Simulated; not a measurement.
# CaFe2As2: parallel and opposed starts, part 2 of 2

Does CaFe2As2 prefer parallel or opposed moments?

Plane-wave spin-polarised DFT; first run at PBEsol; each input names its own settings.

So far, largest site moment (μB): step 2 (order 1, typed as ferro ++) 2.32; step 3 (order 2, typed as antiferro +−) 1.97; step 4 (order 3, typed as antiferro q=(1/2,1/2,0) +−−+) 2.22.

In doubt: couplings from runs with rigid moments are approximate, which bears on exchange couplings and what follows from them.

## Step 5: Run 4 (antiferro q=(0,0,1/2) +−+−)

Level of this step: PBEsol; plane-wave spin-polarised DFT, collinear, default PAW files, self-consistent single point.

The density is converged from the given moments; the state reached depends on that start.

This order needs a doubled cell of 10 atoms.

This run holds the same structure in another cell (a 13.019 → 6.509 Å, b 12.425 → 6.508 Å, c 3.883 → 7.766 Å, α 71.8 → 72.7°, γ 17.4 → 34.7°).

File input.yaml:

```yaml
crystal:
  lattice:
    - [0.0, 2.7476037344, 5.9011939204]
    - [2.7440008356, 0.0, 5.9011939204]
    - [5.4880016712, 5.4952074688, 0.0]
  atoms:
    - { symbol: Ca, position: [0.5, 0.5, 0.25] }
    - { symbol: Ca, position: [0.5, 0.5, 0.75] }
    - { symbol: Fe, position: [0.25, 0.25, 0.125], spin: 2.8 }
    - { symbol: Fe, position: [0.25, 0.25, 0.625], spin: -2.8 }
    - { symbol: Fe, position: [0.75, 0.75, 0.375], spin: 2.8 }
    - { symbol: Fe, position: [0.75, 0.75, 0.875], spin: -2.8 }
    - { symbol: As, position: [0.8762355, 0.8762355, 0.06188225] }
    - { symbol: As, position: [0.8762355, 0.8762355, 0.56188225] }
    - { symbol: As, position: [0.1237645, 0.1237645, 0.43811775] }
    - { symbol: As, position: [0.1237645, 0.1237645, 0.93811775] }
magnetization:
  spin_polarized: true
kpoints:
  mp_grid: { grid: [12, 12, 6] }
hamiltonian:
  xc: pbesol
scf:
  occupations: { method: fermi_dirac, width: 0.1 }
  lower_state_search: "off"
checkpoint:
  write: ground.run
  compress: false
  write_wavefunctions: false
  write_every: 100000
```

Launch:

```
dft run input.yaml --threads 4 --pin off --max-ram 8192MiB --backend cpu --events-out ev --progress --plain --runs-dir out
```

Numbers of over 12 decimals in the logs are rounded to 6 here.

What it wrote:

```text
[...]
Crystal: 10 atoms, lattice volume = 177.966 Å³
Basis set: ecut = 420 eV, 3487 PW (Γ)
Bands: 94, of which v1, the nominal top of the filled ones, is band 72 counted from 1 (71 counted from 0)
Symmetry: 2 space group operations
[...]
k-points: 436 of 864
[...]
Starting moments: Σ|m| = 11.2 μB on 4 of 10 sites
[...]
Per-site moments (μB) at R_I (Å): [(-0.017845, 1.282287), (0.017845, 1.282287), (2.051256, 1.009527), (-2.051256, 1.009527), (2.051256, 1.009527), (-2.051256, 1.009527), (-0.011094, 1.009527), (0.011094, 1.009527), (-0.011094, 1.009527), (0.011094, 1.009527)]
Free energy (F): -40639.731092 eV
[...]
Internal energy: -40639.400960 eV  (E = F + TS)
E sigma→0 (E₀):  -40639.566026 eV
Entropy (-TS):   -0.330132 eV (-33.013 meV/atom)
Fermi energy:    12.557669 eV
[...]
[key lines of the parts left out:]
SCF converged after 21 iterations
Magnetization: 0.0000 μB (72.0000 up, 72.0000 down)
```

Wall time 2.9 min (4 threads of Intel Xeon Platinum 8375C at 2.90GHz (Ice Lake), shared host); peak memory 6.3 GiB.

The run ends antiferromagnetic, with moments up to 2.05 μB, 7.74 meV an atom below the first run in free energy.

## Step 6: Order 5, typed as antiferro q=(1/2,0,1/2) +−−+

The density is converged from the given moments; the state reached depends on that start.

This order needs a doubled cell of 10 atoms.

This run holds the same structure in another cell (a 6.509 → 13.019 Å, c 7.766 → 8.518 Å, α 72.7 → 40.2°, β 72.6 → 25.8°).

input.yaml, the sections that differ from step 5:

```yaml
crystal:
  lattice:
    - [0.0, 5.4952074688, 11.8023878408]
    - [2.7440008356, 0.0, 5.9011939204]
    - [2.7440008356, 5.4952074688, 5.9011939204]
  atoms:
    - { symbol: Ca, position: [0.0, 0.5, 0.5] }
    - { symbol: Ca, position: [0.5, 0.5, 0.5] }
    - { symbol: Fe, position: [0.0, 0.25, 0.25], spin: 2.8 }
    - { symbol: Fe, position: [0.5, 0.25, 0.25], spin: -2.8 }
    - { symbol: Fe, position: [0.0, 0.75, 0.75], spin: -2.8 }
    - { symbol: Fe, position: [0.5, 0.75, 0.75], spin: 2.8 }
    - { symbol: As, position: [0.3762355, 0.8762355, 0.1237645] }
    - { symbol: As, position: [0.8762355, 0.8762355, 0.1237645] }
    - { symbol: As, position: [0.6237645, 0.1237645, 0.8762355] }
    - { symbol: As, position: [0.1237645, 0.1237645, 0.8762355] }
kpoints:
  mp_grid: { grid: [6, 12, 12] }
# magnetization, hamiltonian, scf, checkpoint: as in step 5
```

What it wrote:

```text
[...]
Free energy (F): -40639.877781 eV
[...]
Internal energy: -40639.639063 eV  (E = F + TS)
E sigma→0 (E₀):  -40639.758422 eV
Entropy (-TS):   -0.238718 eV (-23.872 meV/atom)
Fermi energy:    12.485368 eV
[...]
[key lines of the parts left out:]
SCF converged after 17 iterations
Magnetization: 0.0000 μB (72.0000 up, 72.0000 down)
```

It took 48 s on 4 threads; peak memory 2.9 GiB; 3.1 min of CPU time.

The run ends antiferromagnetic, with moments up to 2.11 μB, 22.4 meV an atom below the first run in free energy.

## Step 7: Ranking

Lowest of the starts tried; no proof of the ground state. Ranking, by row:

| typed order | final state | order kept | energy over the lowest (meV an atom) | energy (meV a magnetic atom) | largest moment (μB) | net moment (μB a cell) | atoms |
| --- | --- | --- | --- | --- | --- | --- | --- |
| antiferro q=(1/2,0,1/2) +--+ | antiferromagnetic | yes | 0 | 0 | 2.114 | 0 | 10 |
| antiferro q=(0,0,1/2) +-+- | antiferromagnetic | yes | 14.67 | 36.67 | 2.051 | 0 | 10 |
| ferro ++ | ferromagnetic | yes | 22.4 | 56.01 | 2.32 | 4.784 | 5 |
| antiferro +- | antiferromagnetic | yes | 31.6 | 79 | 1.97 | 0 | 5 |
| antiferro q=(1/2,1/2,0) +--+ | antiferromagnetic | yes | 33.79 | 84.47 | 2.216 | 0 | 10 |

## Step 8: Against a Heisenberg model

Couplings from a run on the lowest state (rigid moments), the nearest shells, then any above a tenth of the largest J:

| pair | distance (Å) | mean J (meV) | range within the shell (meV) |
| --- | --- | --- | --- |
| Fe–Fe | 2.74 | -0.924 | 20 |
| Fe–Fe | 3.88 | -9.28 | 0 |
| Fe–Fe | 5.49 | -3.74 | 2.0 |
| Fe–Fe | 5.90 | -3.99 | 0 |
| Fe–Fe | 6.14 | 0.741 | 1.5 |
| Fe–Fe | 6.51 | 0.349 | 0.93 |
| Fe–Fe | 7.06 | 0.400 | 0.42 |
| Fe–Fe | 7.77 | 0.122 | 0 |

With E = −Σ J e·e over ordered pairs, summed pair by pair out to 9.90 Å, the orders cost (meV a magnetic atom):

| typed order | self-consistent | from the couplings |
| --- | --- | --- |
| antiferro q=(1/2,0,1/2) +--+ | 0.0 | 0.0 |
| antiferro q=(0,0,1/2) +-+- | 36.7 | 40.1 |
| ferro ++ | 56.0 | 104.3 |
| antiferro +- | 79.0 | 96.6 |
| antiferro q=(1/2,1/2,0) +--+ | 84.5 | 99.7 |

## Step 9: Outcome

* lowest state found: antiferromagnetic (typed antiferro q=(1/2,0,1/2) +−−+)
* largest site moment in that state: 2.11 μB
* net moment a cell in that state: 0 μB
* next state: antiferromagnetic, 36.7 meV a magnetic atom higher

In words: Of the runs that finished, the antiferromagnetic state from the start «antiferro q=(1/2,0,1/2) +−−+» lies lowest, with moments up to 2.11 μB, 37 meV a magnetic atom below the next, another antiferromagnetic state. A coupling run on the lowest state with moments reads a negative rotation (-113 meV a cell at q = (0.00, -0.50, -0.50) of its cell, a point of a coarse mesh), so another order, collinear or not, may lie lower; for orders in the ranking the self-consistent energies outweigh this reading. The couplings rank the orders otherwise than the self-consistent runs; why was not tested. These are free energies at a smearing of 0.1 eV; extrapolated to zero width the step to the next state is 48.1 meV a magnetic atom.

**Limits.** Only free energies at a smearing of 0.1 eV are compared; with states at the Fermi level the differences shift at zero width. Only 5 distinct end states were reached, which is no proof of the ground state: further patterns and wavevectors are not in the ranking. Computed site moments are spin alone, inside a sphere; measured ones hold the orbital part as well. The cell is a computed entry of a database, at its computed volume; whether it is the phase that this substance takes at low temperature was not checked, so the results belong to this structure alone. The program's own search for lower states was off in the run that this rests on.

Comparison with the measured values:

```
        quantity  measured           PBEsol
moment (Fe) (μB)       0.8  2.11 (+164.2 %)
```

Measured values from arxiv:0902.4492 (2009).

Verdict: The moment is off by +164.2 %. No cell relaxation is part of this session.

[Logs and program files are shortened in this print: banners, set-up blocks, solver, clock and traceback lines can be left out without a mark of their own.]

[Logs are printed without paths, hosts, clocks, repeated set-up lines and the standing remarks that a program may print on its own settings, such as how far it seeks lower states.]

[Hosts, paths, dates, database ids (printed as entryN), source tags and the programs' standing remarks are cut or masked in the printed files.]

[Where a cell is said to come from a database of computed structures, the database is the Materials Project.]
